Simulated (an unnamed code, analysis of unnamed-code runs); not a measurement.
# AlN (F-43m): Hf_Al, q = 0, part 2 of 2

Aim: the structure, spin and electronic states of Hf_Al in AlN (F-43m) with charge 0. The model is a cell of 54 host atoms with 1 Al taken out and 1 Hf put in.

unnamed code; plane-wave PAW DFT, PBE; relaxation and single points of a defect supercell.

So far: The structure; Relaxation, PBE.

## Step 2: Relaxation, PBE (continued)

Level of this step: plane-wave PAW DFT, PBE; relaxation of all atoms of a defect supercell; PAW set soft_1 (unnamed code).

Step by step:

| step | energy less that of the first step (eV) | largest force component (eV/Å) |
| --- | --- | --- |
| 1 | 0.0000 | 4.3393 |
| 2 | -1.6631 | 1.0431 |
| 3 | -2.0344 | 0.5274 |
| 4 | -2.0418 | 0.2773 |
| 5 | -2.1032 | 0.2684 |
| 6 | -2.0793 | 0.1042 |
| 7 | -2.1001 | 0.2191 |
| 8 | -2.1100 | 0.0960 |
| 9 | -1.4197 | 1.7586 |
| 10 | -2.1122 | 0.1030 |
| 11 | -2.1107 | 0.1067 |
| 12 | -2.1125 | 0.0616 |
| 13 | -2.1134 | 0.0090 |
| 14 | -2.1134 | 0.0088 |

Relaxation steps 6, 7, 9, 11 were tried and not accepted.

The atoms that moved most (Å, from the sites as typed, ahead of the random displacement):

| atom | dx | dy | dz | length |
| --- | --- | --- | --- | --- |
| N30 | -0.069 | 0.069 | -0.113 | 0.149 |
| N36 | 0.113 | 0.069 | 0.069 | 0.149 |
| N34 | -0.068 | -0.113 | 0.068 | 0.149 |
| N18 | 0.063 | -0.064 | -0.063 | 0.110 |
| Hf35 | -0.047 | 0.048 | 0.047 | 0.082 |
| Al53 | -0.051 | -0.011 | -0.011 | 0.053 |
| Al47 | 0.011 | -0.011 | 0.051 | 0.053 |
| Al51 | 0.012 | 0.051 | -0.012 | 0.053 |

The largest force component ends at 0.0088 eV/Å, within the tolerance of 0.01 eV/Å. The energy fell by 2.11 eV, counted from the randomly displaced start.

Neighbours of Hf35 at the end:

| atom | distance (Å) |
| --- | --- |
| N36 | 2.026 |
| N30 | 2.026 |
| N34 | 2.027 |
| N18 | 2.098 |
| Al51 | 3.030 |
| Al47 | 3.031 |
| Al53 | 3.031 |
| Al25 | 3.162 |
| Al31 | 3.162 |
| Al29 | 3.163 |
| Al23 | 3.163 |
| Al33 | 3.163 |
| Al21 | 3.163 |

## Step 3: Single point on the relaxed structure

Defect states can disperse in a cell of this size, so the energy is taken again at a 2×2×2 shifted mesh, on the relaxed structure. This run also reports how far each state near the gap is spread, and the spin density at the nuclei.

The sampling is now a 2×2×2 shifted mesh.

q0_M1.point/input.yaml reads:

```yaml
crystal:
  checkpoint: "../q0_M1.relax_smeared.run"
  host: checkpoint
basis:
  ecutwfc: 420
  xc_grid: 2
hamiltonian:
  xc: pbe
  pseudopotentials: { kind: paw, paw: { folder: soft_1 } }
kpoints:
  mp_grid: { grid: [2, 2, 2], shift: [0.5, 0.5, 0.5] }
magnetization:
  spin_polarized: true
  initial_magnetization: 1
  spin_locking: { lock_magnetization: hard }
scf:
  occupations: { method: fermi_dirac, width: 0.01 }
  max_iter: 60
output:
  forces: true
  eigenvalues: true
  charged_corrections:
    epsilon: 4.64
    static_epsilon: 8.51
    defect_position: [0.333333, 0.666667, 0.666667]
  eigenstates: { localisation: true }
  populations: true
  efg: {}
checkpoint:
  read: "../q0_M1.relax_smeared.run"
  write: "../q0_M1.point.run"
  compress: false
  write_wavefunctions: false
  write_every: 100000
```

Started as:

```
> dft run input.yaml --threads 4 --pin off --max-ram 7536MiB --backend cpu --events-out ev --progress --plain --runs-dir out
```

Numbers of over 12 decimals in the logs are rounded to 6 here.

Log:

```text
[...]
Warning: the atoms were moved onto the symmetric positions of the space group found under crystal.symmetry.tolerance 1.0e-5 (fractional; [...]
Warning: crystal.symmetry: narrowed to the stabiliser of the k-point mesh — unitary ops 2 → 1; [...]
Warning: checkpoint.read: the run can stay near the saved state's solution: 29 site(s) moved relative to the saved geometry (max |Δs| = 4.358e-6 fractional); [...]
crystal.checkpoint: the structure is that of <dir>, a `relax` run, at its step 14: its result, under pbe at a charge of 0 e; 54 atoms read, 0 with a starting moment; crystal.structure_sha256 for this input is
Hf: output.efg is read without spin–orbit coupling, which moves field gradients at and beside such atoms by some per cent and up to a factor of two; PAW files take it under magnetization.noncollinear and magnetization.spin_orbit
[...]
Crystal: 54 atoms, lattice volume = 575.972 Å³
Basis set: ecut = 420 eV, 11191 PW (Γ), exchange–correlation on 128×128×128 points (8 copies of the dense FFT grid, shifted against one another)
Bands: 174, of which v1, the nominal top of the filled ones, is band 120 counted from 1 (119 counted from 0)
Symmetry: 1 space group operations
k-points: 4 of 8 (time reversal used)
[...]
Starting moments: Σ|m| = 1 μB on 54 of 54 sites; this step starts from the density that it was given
[...]
SCF iter   1: F=—  HF=-40136.491756 eV  |F-HF|=—  |Δ(HF+E_count)|=         —  Δρ=4.80e-3 (↑4.80e-3 ↓3.38e-3)  dr2=4.64e-1  dr2_m=9.89e-3  M=1.000 μB ∫|m|=1.043 μB  β_m=0.30  ethr=1.91e-4  ⟨swp⟩=9.4  Hψ=8460  notcnv=0  defer=3
[...]
spin=Collinear: Resta preconditioning applied to the charge; magnetization (m = ρ↑ − ρ↓) channel mixes plain (no charge-response kernel on spin).
SCF iter   2: F=—  HF=-40136.404022 eV  |F-HF|=—  |Δ(HF+E_count)|=   8.77e-2  Δρ=2.57e-3 (↑2.57e-3 ↓1.53e-3)  dr2=1.22e-1  dr2_m=4.77e-3  M=1.000 μB ∫|m|=1.044 μB  β_m=0.44  ethr=1.91e-4  ⟨swp⟩=2.5  Hψ=2064  notcnv=0  defer=178
[...]
SCF iter  10: F=-40136.385715 eV  HF=-40136.385715 eV  |F-HF|=7.28e-11  |Δ(HF+E_count)|=   1.05e-9  Δρ=2.79e-7 (↑2.31e-7 ↓2.79e-7)  dr2=1.08e-9  dr2_m=7.38e-11  M=1.000 μB ∫|m|=1.069 μB  ethr=5.66e-12  ⟨swp⟩=2.2  Hψ=2378  notcnv=0
SCF 1 converged in 10 iterations: F = -40136.385715 eV  dr2 = 1.08e-9
[...]
SCF converged after 10 iterations
Stability checked in part: among states of this total moment the steps that led to this state did not find it unstable. No probe was made; neither looks for a lower state of another moment (fixed_total_moment; see scf.lower_state_search)
Magnetization: 1.0000 μB (120.0000 up, 119.0000 down)
Absolute magnetization: 1.0697 μB (∫|ρ↑−ρ↓|, with the PAW one-centre terms)
[...]
Per-site moments (μB) at R_I (Å): [(0.00106882, 0.785116), (0.000513473, 0.785109), (0.00104115, 0.785163), [... 51 left out ...]
Free energy (F): -40136.385715 eV
[...]
Internal energy: -40136.385715 eV  (E = F + TS)
E sigma→0 (E₀):  -40136.385715 eV
Fermi energy:    10.750316 (↑ 10.930608, ↓ 8.976856) eV
[...]
--- Forces (eV/Å), atoms counted from 1 ---
  atom   1  Al    -0.01371338     0.00310522     0.00494082
  atom   2  N     -0.00356926     0.00297106     0.00129799
  [... 10 atoms left out ...]
  atom  13  Al    -0.05012403     0.00656992     0.04357171
  [... 4 atoms left out ...]
  atom  18  N     -0.13036359     0.09705245     0.08497690
  [... 10 atoms left out ...]
  atom  29  Al    -0.03443824    -0.01797196     0.03236641
  atom  30  N     -0.13918958     0.14845305     0.12229408
  [... 3 atoms left out ...]
  atom  34  N     -0.13723261     0.13560842     0.14822936
  atom  35  Hf     0.59772902    -0.51999689    -0.50719780
  atom  36  N     -0.15037847     0.11865986     0.12039909
  [... 10 atoms left out ...]
  atom  47  Al    -0.24345150     0.24116158    -0.33535972
  [... 3 atoms left out ...]
  atom  51  Al    -0.24972814    -0.33434475     0.24519157
  [... 1 atom left out ...]
  atom  53  Al     0.34266721     0.25267509     0.25041375
  [... 1 atom left out ...]
  max |Σ_I F_I| component: 9.91e-6 eV/Å
--- PAW observables at the nuclei: V_zz in 10²¹ V/m², potentials from the cell's mean, atoms counted from 1 ---
  [... 24 lines on atoms farther from the defect left out ...]
  atom  13  Al V_zz =    -0.878515   η = 0.5951   by run symmetry: allowed
            electrostatic potential = -1231.518186 V   contact ρ = 10126.354671 e/Å³   contact ρ_s (e/Å³): all electrons +0.006833, valence +0.007098
  [... 8 lines on atoms farther from the defect left out ...]
  atom  18  N  V_zz =    -1.732478   η = 0.0063   by run symmetry: allowed
[...]
atom  29  Al V_zz =    -0.856077   η = 0.7663   by run symmetry: allowed
[...]
atom  30  N  V_zz =    -2.298473   η = 0.0377   by run symmetry: allowed
[...]
atom  34  N  V_zz =    -2.287676   η = 0.0390   by run symmetry: allowed
[...]
atom  35  Hf V_zz =    -2.900955   η = 0.0475   by run symmetry: allowed
[...]
atom  36  N  V_zz =    -2.329366   η = 0.0676   by run symmetry: allowed
[...]
atom  47  Al V_zz =    +0.799799   η = 0.0253   by run symmetry: allowed
[...]
atom  51  Al V_zz =    +0.794778   η = 0.0207   by run symmetry: allowed
[...]
atom  53  Al V_zz =    +0.805924   η = 0.0289   by run symmetry: allowed
[...]
--- Band table (eV; the first three rows and the last of 8) ---
[...]
[... further k-points left out ...]
--- Löwdin populations: 54 sites ---
  site symbol       q [e]    m [muB]
     0     Al      1.9545     0.0128
     1      N      5.9902     0.0018
  [... 10 atoms left out ...]
    12     Al      1.9683     0.0161
  [... 4 atoms left out ...]
    17      N      5.9109     0.0306
  [... 10 atoms left out ...]
    28     Al      1.9623     0.0165
    29      N      5.8842     0.0070
  [... 3 atoms left out ...]
    33      N      5.8844     0.0071
    34     Hf     24.9027     0.1879
    35      N      5.8837     0.0050
  [... 10 atoms left out ...]
    46     Al      1.9989     0.0715
  [... 3 atoms left out ...]
    50     Al      1.9990     0.0716
  [... 1 atom left out ...]
    52     Al      2.0012     0.0745
  [... 1 atom left out ...]
  spilling = 0.006893 (of n_electrons = 239.000000)
```

The job ended after 2.1 min (4 threads of Arm Neoverse N1, shared host; peak memory 2.3 GiB; 8.3 min of CPU time).

In the SCF lines HF is the Harris–Foulkes energy and dr2 the Hartree energy of the density residual, in eV; the loop may stop once dr2 is under the threshold and the program's other checks hold. Hψ counts applications of the Hamiltonian.

Under PBE at a 2×2×2 shifted mesh the largest force component on this structure is 0.60 eV/Å, so it isn't at rest in these settings.

States next to the filling edge at the first k-point, on the run's own zero (eigenstates.tsv). The participation number counts the atoms that a state is spread over, of 54; bands count from 0.

| spin | band | energy (eV) | occupation | participation | largest share on | share |
| --- | --- | --- | --- | --- | --- | --- |
| down | 113 | 6.853 | 1.00 | 27.9 | N20 | 0.07 |
| down | 114 | 6.887 | 1.00 | 24.5 | N50 | 0.08 |
| down | 115 | 6.942 | 1.00 | 31.6 | N54 | 0.08 |
| down | 116 | 6.979 | 1.00 | 27.5 | N42 | 0.07 |
| down | 117 | 7.138 | 1.00 | 28.6 | N2 | 0.06 |
| down | 118 | 7.154 | 1.00 | 28.1 | N54 | 0.07 |
| down | 119 | 11.338 | 0.00 | 24.7 | Hf35 | 0.14 |
| down | 120 | 11.474 | 0.00 | 22.5 | Hf35 | 0.17 |
| down | 121 | 11.539 | 0.00 | 30.9 | Hf35 | 0.12 |
| down | 122 | 11.674 | 0.00 | 50.7 | Hf35 | 0.03 |
| down | 123 | 12.041 | 0.00 | 17.5 | Hf35 | 0.20 |
| up | 114 | 6.883 | 1.00 | 24.3 | N50 | 0.08 |
| up | 115 | 6.935 | 1.00 | 31.7 | N54 | 0.08 |
| up | 116 | 6.974 | 1.00 | 27.7 | N42 | 0.07 |
| up | 117 | 7.133 | 1.00 | 28.3 | N2 | 0.06 |
| up | 118 | 7.150 | 1.00 | 28.1 | N54 | 0.07 |
| up | 119 | 10.706 | 1.00 | 15.3 | Hf35 | 0.16 |
| up | 120 | 11.369 | 0.00 | 21.6 | Hf35 | 0.17 |
| up | 121 | 11.396 | 0.00 | 26.3 | Hf35 | 0.14 |
| up | 122 | 11.608 | 0.00 | 48.3 | Hf35 | 0.05 |
| up | 123 | 11.873 | 0.00 | 24.2 | Hf35 | 0.16 |
| up | 124 | 12.007 | 0.00 | 19.8 | Hf35 | 0.19 |

Under PBE at the first k-point of a 2×2×2 shifted mesh, the highest filled state is spin up, spread over 15 of 54 atoms, and the lowest empty one, 0.63 eV above it, is spin down, spread over 25 of 54 atoms.

Löwdin populations of the atoms near the centre, and their excess over far atoms of the same element, which can also hold differences between inequivalent host sites (the log counts sites from 0):

| atom | distance from the centre (Å) | electrons | excess |
| --- | --- | --- | --- |
| Hf35 | 0.08 | 24.903 | - |
| N18 | 2.02 | 5.911 | -0.085 |
| N30 | 2.05 | 5.884 | -0.111 |
| N34 | 2.05 | 5.884 | -0.111 |
| N36 | 2.05 | 5.884 | -0.112 |
| Al51 | 3.10 | 1.999 | 0.045 |
| Al47 | 3.10 | 1.999 | 0.045 |
| Al53 | 3.10 | 2.001 | 0.047 |

The largest moments in the atoms' spheres: Hf35 0.05, N18 0.01, N52 0.01, N48 0.01, N46 0.01, Al53 0.01 μB.

Isotropic hyperfine couplings from the contact spin densities (Fermi contact term with core polarisation, no dipolar part), the largest:

| atom | isotope | distance from the centre (Å) | contact spin density (e/Å³) | A (MHz) |
| --- | --- | --- | --- | --- |
| Hf35 | 177Hf | 0.08 | 1.31 | 35.3 |
| N46 | 14N | 3.69 | 0.273 | 13.1 |
| N52 | 14N | 3.69 | 0.267 | 12.8 |
| N48 | 14N | 3.69 | 0.267 | 12.8 |
| Al9 | 27Al | 5.39 | 0.0536 | 9.3 |
| Al15 | 27Al | 5.39 | 0.0383 | 6.6 |
| Al11 | 27Al | 5.39 | 0.0382 | 6.6 |
| N54 | 14N | 4.77 | 0.131 | 6.3 |
| N50 | 14N | 4.77 | 0.114 | 5.5 |
| N42 | 14N | 4.77 | 0.114 | 5.5 |

From the caveats of place-levels on the PBE run of this state at a 2×2×2 shifted mesh, each cut to its opening words:

- charge 0 (1 μB): its alignment with the host at atomic sites is doubtful: the mean over the far sites moves by +0.0598 eV from their farther parts to their nearer, more than [...]

## Step 4: Outcome

```yaml
charge: 0
total_moment: 1.00 μB, locked in the input
energy_gained_in_the_first_finished_relaxation_of_this_state_as_set_up: 2.11 eV, from the randomly displaced start
largest_displacement_from_the_ideal_sites: 0.15 Å
neighbours_of_hf35: N 2.03, N 2.03, N 2.03, N 2.10, Al 3.03, Al 3.03, Al 3.03 Å
move_of_hf35_off_its_site: 0.08 Å
highest_filled_state_at_the_first_k_point: spin up, spread over 15 of 54 atoms
lowest_empty_state_at_the_first_k_point: 0.63 eV above it, spin down, spread over 25 of 54 atoms
```

In words: At charge 0 the cell relaxes by 2.11 eV from its start (a figure that depends in part on that start) in its first finished relaxation; after the last one (PBE) atoms stand up to 0.15 Å from the ideal sites; at the first k-point the highest filled state is spread over 15 of 54 atoms and the lowest empty one lies 0.63 eV above it. place-levels (PBE) holds charge 0 at 1 μB, and puts (0/−1) at 3.31 eV (with band filling) above the valence top, with a gap of 3.31 eV. The energy fell by 2.113 eV from the randomly displaced start; against the sites as typed, N30 ends farthest off, by 0.15 Å. What this leaves open: PBE makes the gap too small and tends to spread out bound carriers; spin–orbit coupling, which can matter with heavy atoms, is left out; force components of up to 0.60 eV/Å remain in a run at the final settings.

[Logs are printed without paths, hosts, clocks, repeated set-up lines and the standing remarks that a program may print on its own settings, such as how far it seeks lower states.]

[Hosts, paths, dates, database ids (printed as entryN), source tags and the programs' standing remarks are cut or masked in the printed files.]

[A defect's name tells the site on which it was built; relaxed atoms can leave that site.]

[For some hosts the program warned that the k-mesh of the response run may be too coarse for force constants and the static dielectric constant; such warnings are not shown here.]
